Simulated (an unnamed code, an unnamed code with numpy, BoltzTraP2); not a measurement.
# ZnS: band edges, effective masses and transport, part 2 of 3

How do electrons and holes move in ZnS? Find the band edges, their curvature and the transport coefficients against doping.

unnamed code; DFT PBEsol, scalar-relativistic, plane waves, PAW.

So far, gap on the ground-state mesh (eV): step 2 (a first look on a coarse mesh) 1.97; step 3 (k-mesh 10×10×10, smearing width 0.02 eV) 1.97.

The database entry behind the starting cell differs from later determinations by our own check (about 0.1 % short), so it need not match the best structure at ambient conditions.

**5. Curvature at the band edges**

The curvature is taken from levels at small steps around each extremum, in 13 directions and at two step lengths.

Contents of input.yaml:

```yaml
crystal:
  lattice:
    - [0.0, 2.702, 2.702]
    - [2.702, 0.0, 2.702]
    - [2.702, 2.702, 0.0]
  atoms:
    - { symbol: Zn, position: [0.75, 0.75, 0.75] }
    - { symbol: S, position: [0.0, 0.0, 0.0] }
kpoints:
  mp_grid: { grid: [10, 10, 10] }
hamiltonian:
  xc: pbesol
scf:
  occupations: { method: gaussian, width: 0.01 }
  n_extra_bands: 8
output:
  eigenvalues: true
  eigenstates:
    kpoints:
      - [0.0, 0.0, 0.0]
      - [0.0, 0.003440293, 0.003440293]
      - [0.003440293, 0.0, 0.003440293]
      - [0.003440293, 0.003440293, 0.0]
      - [0.002432655, 0.002432655, 0.004865309]
      - [-0.002432655, 0.002432655, 0.0]
      - [0.002432655, 0.004865309, 0.002432655]
      - [-0.002432655, 0.0, 0.002432655]
      [... 98 more points cut here ...]
checkpoint:
  read: start.run
  write: ck
  compress: false
  write_wavefunctions: false
  write_every: 100000
```

Run with:

```sh
$ dft run input.yaml --threads 4 --pin off --max-ram 9216MiB --backend cpu --events-out ev --progress --plain --runs-dir out
```

Numbers of over 12 decimals in the logs are rounded to 6 here.

Log:

```text
[...]
Crystal: 2 atoms, lattice volume = 39.454 Å³
Basis set: ecut = 420 eV, 749 PW (Γ)
Bands: 17, of which v1, the nominal top of the filled ones, is band 9 counted from 1 (8 counted from 0)
Symmetry: 24 space group operations
[...]
k-points: 47 of 1000 (time reversal used)
[...]
SCF iter   2: F=-4167.434003 eV  HF=-4167.434003 eV  |F-HF|=8.00e-10  |Δ(HF+E_count)|=   3.73e-9  Δρ=2.88e-6  dr2=1.80e-9  ethr=3.03e-11  ⟨swp⟩=3.6  Hψ=2250  notcnv=0
SCF 1 converged in 2 iterations: F = -4167.434003 eV  dr2 = 1.80e-9
[...]
SCF converged after 2 iterations
Free energy (F): -4167.434003 eV
[...]
Internal energy: -4167.434003 eV  (E = F + TS)
E sigma→0 (E₀):  -4167.434003 eV
Fermi energy:    6.672541 eV
[...]
--- Band table (eV; the first three rows and the last of 47) ---
  k-point 0: bands = [... 5 lower, -0.1883, 5.6863, 5.6863, 5.6863, 7.6587, 11.9603, 11.9603, 11.9603, ... 4 higher]
  k-point 1: bands = [... 5 lower, -0.1897, 4.8720, 5.5875, 5.5875, 8.2895, 11.8635, 12.1317, 12.1317, ... 4 higher]
  k-point 2: bands = [... 5 lower, -0.1898, 3.5011, 5.3481, 5.3481, 8.9447, 12.0838, 12.4715, 12.4715, ... 4 higher]
  k-point 46: bands = [... 5 lower, 0.1976, 1.0531, 2.9359, 2.9742, 10.8423, 11.3416, 13.9074, 14.0858, ... 4 higher]
```

It took 2.1 s on 4 threads of Arm Neoverse V1, shared host; peak memory 0.32 GiB; 7.6 s of CPU time.

This step gave:

- gap: 1.972 eV
- least direct gap at the extrema: 1.972 eV

Principal masses from central differences at 0.008 and 0.03 1/Å; none where several bands meet, where no mass tensor could be fitted or where the gap at the point is too small for a parabola. Band extrema:

```
      band  point  k1  k2  k3  valleys in the zone  degeneracy  E - E_VBM (eV)  direct gap there (eV)  m1 (m_e)  m2 (m_e)  m3 (m_e)  DOS mass of one valley (m_e)  conductivity mass (m_e)  non-parabolicity (1/eV)
conduction      Γ   0   0   0                    1           1           1.972                  1.972     0.162     0.162     0.162                         0.162                    0.162                        -
   valence      Γ   0   0   0                    1           3               0                  1.972         -         -         -                             -                        -                        -
```

Cartesian directions of the cell. Directional masses, by row:

```
      band  point  branch from the edge  offset from the edge (eV)  m along 100 (m_e)  m along 010 (m_e)  m along 001 (m_e)  m along 110 (m_e)  m along 101 (m_e)  m along 011 (m_e)  m along 111 (m_e)
conduction      Γ                     1                          0              0.161              0.161              0.161              0.162              0.162              0.162              0.162
   valence      Γ                     1                          0              0.685              0.685              0.685               3.52               3.52               3.52               1.48
   valence      Γ                     2                          0              0.685              0.685              0.685              0.684              0.684              0.684               1.48
   valence      Γ                     3                          0              0.175              0.175              0.175              0.145              0.145              0.145              0.137
```

The band alignment (eV, zero at the valence-band maximum):

```
              energy (eV)
conduction Γ         1.97
   valence Γ         0.00
   valence Γ         0.00
   valence Γ         0.00
```

The refined gap is 1.972 eV, within a few meV of the value on the ground-state mesh. The valence top is threefold here, which spin–orbit coupling would split.

**6. Transport from the interpolated bands**

The bands are interpolated by star functions and summed on a fine mesh. With rigid bands and one relaxation time τ, the Seebeck coefficient is free of τ and the conductivities scale with it.

This step: DFT PBEsol, scalar-relativistic, plane waves, PAW (unnamed code with numpy post-processing).

This step gave:

| Item | Value |
| --- | --- |
| hole density-of-states mass at 300 K | 2.14 m_e, all valleys |
| electron density-of-states mass at 300 K | 0.168 m_e, all valleys; rough where light |
| gap used | 1.972 eV |

Rigid bands, constant relaxation time; rows that the mesh does not resolve are left out; x, y and z agree. Transport, by row, the first 40 of 45 rows:

```
T (K)  doping (cm^-3, + holes)  mu - E_VBM (eV)  S x (uV/K)  sigma/tau x (1/(Ω m s))  kappa_e/tau x (W/(m K s))  S² sigma/tau x (W/(m K² s))  R_H, B along z (cm³/C)  Lorenz number (1e-8 V²/K²)  conductivity mass (m_e)  minority/majority carriers  mean S with tau ~ 1/DOS (uV/K)
  300                 -1.00e21            3.139       -13.1                  5.71e19                    4.42e14                       9.74e9                -0.00534                        2.58                    0.493                    1.40e-54                            18.6
  300                 -3.00e20             2.66         -15                  2.63e19                    1.91e14                       5.93e9                 -0.0203                        2.42                    0.321                    5.30e-46                            -1.4
  300                 -1.00e20             2.36       -26.7                  1.15e19                    8.29e13                       8.21e9                 -0.0622                        2.41                    0.245                    1.80e-40                            -8.4
  300                 -3.00e19            2.163       -54.2                  4.17e18                    2.88e13                      1.22e10                  -0.208                         2.3                    0.203                    1.20e-36                           -27.8
  300                 -1.00e19            2.064      -101.9                  1.52e18                    9.73e12                      1.58e10                  -0.626                        2.13                    0.185                    1.70e-34                             -70
  300                 -1.00e18            1.963      -265.1                  1.61e17                    9.10e11                      1.13e10                   -6.27                        1.89                    0.175                    8.20e-32                          -218.4
  300                 -1.00e17            1.899      -459.3                  1.62e16                    8.95e10                       3.41e9                   -62.7                        1.84                    0.174                    9.80e-30                          -409.3
  300                  1.00e17           0.1724       799.9                  3.80e15                    2.02e10                       2.43e9                    63.2                        1.78                    0.742                    1.00e-29                           752.4
  300                  1.00e18           0.1128       601.6                  3.80e16                    2.03e11                      1.38e10                    6.32                        1.78                    0.742                    9.90e-32                           554.2
  300                  3.00e18           0.0842         507                  1.14e17                    6.08e11                      2.93e10                     2.1                        1.78                    0.741                    1.10e-32                             460
  300                  1.00e19           0.0523       403.8                  3.80e17                    2.03e12                      6.20e10                   0.629                        1.78                    0.741                    9.60e-34                           357.7
  300                  3.00e19           0.0218       310.4                  1.14e18                    6.16e12                      1.10e11                   0.208                        1.79                    0.739                    9.80e-35                           266.9
  300                  1.00e20          -0.0164       210.8                  3.83e18                    2.12e13                      1.70e11                   0.061                        1.85                    0.735                    6.70e-36                           173.6
  300                  3.00e20          -0.0646       128.3                  1.14e19                    6.90e13                      1.88e11                  0.0197                        2.01                     0.74                    3.50e-37                            97.5
  300                  1.00e21           -0.158        64.4                  3.64e19                    2.48e14                      1.51e11                 0.00556                        2.27                    0.774                    2.80e-39                            42.1
  600                 -3.00e20            2.654       -30.6                  2.60e19                    3.74e14                      2.43e10                 -0.0204                         2.4                    0.325                    4.00e-23                            -2.5
  600                 -1.00e20            2.351       -54.2                  1.13e19                    1.57e14                      3.32e10                 -0.0625                        2.31                    0.249                    4.20e-20                           -19.6
  600                 -3.00e19            2.149      -103.3                  4.02e18                    5.12e13                      4.29e10                  -0.209                        2.12                     0.21                    6.90e-18                           -59.5
  600                 -1.00e19            2.038      -172.5                  1.44e18                    1.70e13                      4.29e10                  -0.628                        1.96                    0.195                    1.80e-16                          -125.4
  600                 -3.00e18            1.954        -265                  4.46e17                    5.01e12                      3.13e10                    -2.1                        1.87                     0.19                    3.00e-15                          -214.9
  600                 -1.00e18            1.891      -356.2                  1.50e17                    1.66e12                      1.90e10                   -6.29                        1.84                    0.188                    3.10e-14                          -304.7
  600                 -1.00e17            1.769        -553                  1.51e16                    1.65e11                       4.61e9                   -62.9                        1.83                    0.187                    3.30e-12                          -500.8
  600                  1.00e17           0.4013       884.5                  3.73e15                    4.00e10                       2.92e9                    58.8                        1.79                    0.755                    3.30e-12                           840.4
  600                  1.00e18           0.2822       686.1                  3.73e16                    4.00e11                      1.76e10                    5.88                        1.79                    0.755                    3.30e-14                             642
  600                  3.00e18           0.2252       591.5                  1.12e17                    1.20e12                      3.92e10                    1.96                        1.79                    0.755                    3.60e-15                           547.5
  600                  1.00e19           0.1625       487.9                  3.73e17                    4.01e12                      8.88e10                   0.587                        1.79                    0.755                    3.20e-16                           444.1
  600                  3.00e19           0.1042       393.8                  1.12e18                    1.21e13                      1.73e11                   0.195                         1.8                    0.756                    3.50e-17                           350.3
  600                  1.00e20           0.0368       291.9                  3.72e18                    4.08e13                      3.17e11                  0.0582                        1.83                    0.757                    2.80e-18                           249.7
  600                  3.00e20          -0.0344       202.8                  1.11e19                    1.26e14                      4.56e11                  0.0191                         1.9                    0.764                    2.40e-19                           163.1
  600                  1.00e21          -0.1445         118                  3.58e19                    4.45e14                      4.99e11                 0.00552                        2.07                    0.787                    8.50e-21                            83.6
  900                 -3.00e20            2.643       -46.7                  2.56e19                    5.50e14                      5.60e10                 -0.0205                        2.38                     0.33                    2.30e-15                            -4.8
  900                 -1.00e20            2.337       -80.4                  1.10e19                    2.18e14                      7.11e10                 -0.0629                        2.21                    0.256                    3.60e-13                           -32.8
  900                 -3.00e19            2.125        -144                  3.84e18                    6.95e13                      7.96e10                  -0.211                        2.01                     0.22                    1.90e-11                           -90.4
  900                 -1.00e19            1.996      -222.3                  1.36e18                    2.32e13                      6.72e10                  -0.633                         1.9                    0.207                    2.90e-10                          -166.9
  900                 -3.00e18            1.886      -319.5                  4.17e17                    6.92e12                      4.26e10                   -2.11                        1.84                    0.203                     4.00e-9                          -262.9
  900                 -1.00e18            1.796      -412.2                  1.40e17                    2.30e12                      2.38e10                   -6.33                        1.83                    0.201                     3.90e-8                          -355.2
  900                 -1.00e17            1.615      -609.7                  1.40e16                    2.30e11                       5.22e9                   -63.3                        1.82                    0.201                     4.00e-6                          -552.5
  900                  1.00e17            0.651       936.6                  3.62e15                    5.95e10                       3.18e9                    56.6                        1.82                    0.778                     4.00e-6                           888.3
  900                  1.00e18           0.4724       738.2                  3.62e16                    5.91e11                      1.98e10                    5.66                        1.81                    0.778                     4.00e-8                           691.6
  900                  3.00e18            0.387       643.6                  1.09e17                    1.77e12                      4.50e10                    1.89                        1.81                    0.778                     4.40e-9                             597
```

Mean of the diagonal. Table of Seebeck coefficient by p-type doping:

```
p-type doping (cm^-3)  300 K (μV/K)  600 K (μV/K)  900 K (μV/K)
               1.0e17           800           884           937
               1.0e18           602           686           738
               3.0e18           507           592           644
               1.0e19           404           488           540
               3.0e19           310           394           446
               1.0e20           211           292           343
               3.0e20           128           203           252
               1.0e21          64.4           118           160
```

Density of states against energy, zero at the valence-band maximum; read off at these points:

```
energy (eV)  density of states (states/eV/cell)
      -1.50                                1.75
      -1.48                                1.83
      -1.40                                1.73
      -1.30                                1.81
      -1.20                                1.80
      -1.10                                1.80
      -1.00                                1.72
      -0.90                                1.78
      -0.80                                1.31
      -0.70                                1.03
      -0.60                               0.963
      -0.50                               0.779
      -0.40                               0.664
      -0.30                               0.546
      -0.20                               0.427
      -0.10                               0.296
       0.00                               0.026
       0.10                                   0
       0.20                                   0
       0.30                                   0
       0.40                                   0
       0.50                                   0
       0.60                                   0
       0.70                                   0
       0.80                                   0
       0.90                                   0
       1.00                                   0
       1.10                                   0
       1.20                                   0
       1.30                                   0
       1.40                                   0
       1.50                                   0
       1.60                                   0
       1.70                                   0
       1.80                                   0
       1.90                                   0
       2.00                               0.002
       2.10                               0.006
       2.20                               0.011
       2.30                              0.0150
       2.40                              0.0280
       2.50                               0.029
       2.60                               0.037
       2.70                               0.035
       2.80                              0.0530
       2.90                              0.0490
       3.00                               0.066
       3.10                               0.066
       3.20                               0.132
       3.30                               0.372
       3.40                               0.544
```

Settings: bands on 22×22×22 points, 2036 star functions (5 a point), sums on 120×120×120; no shift of the gap.

The thermal density-of-states mass of electrons, 0.17 mₑ, agrees with 0.16 mₑ from the curvature and the valley count.

(Part 2 of 3 ends here.)

[Launcher and loader lines and one remark on files are left out of these logs.]

[Logs are printed without paths, hosts, clocks, repeated set-up lines and the standing remarks that a program may print on its own settings, such as how far it seeks lower states.]

[Hosts, paths, dates, database ids (printed as entryN), source tags and the programs' standing remarks are cut or masked in the printed files.]
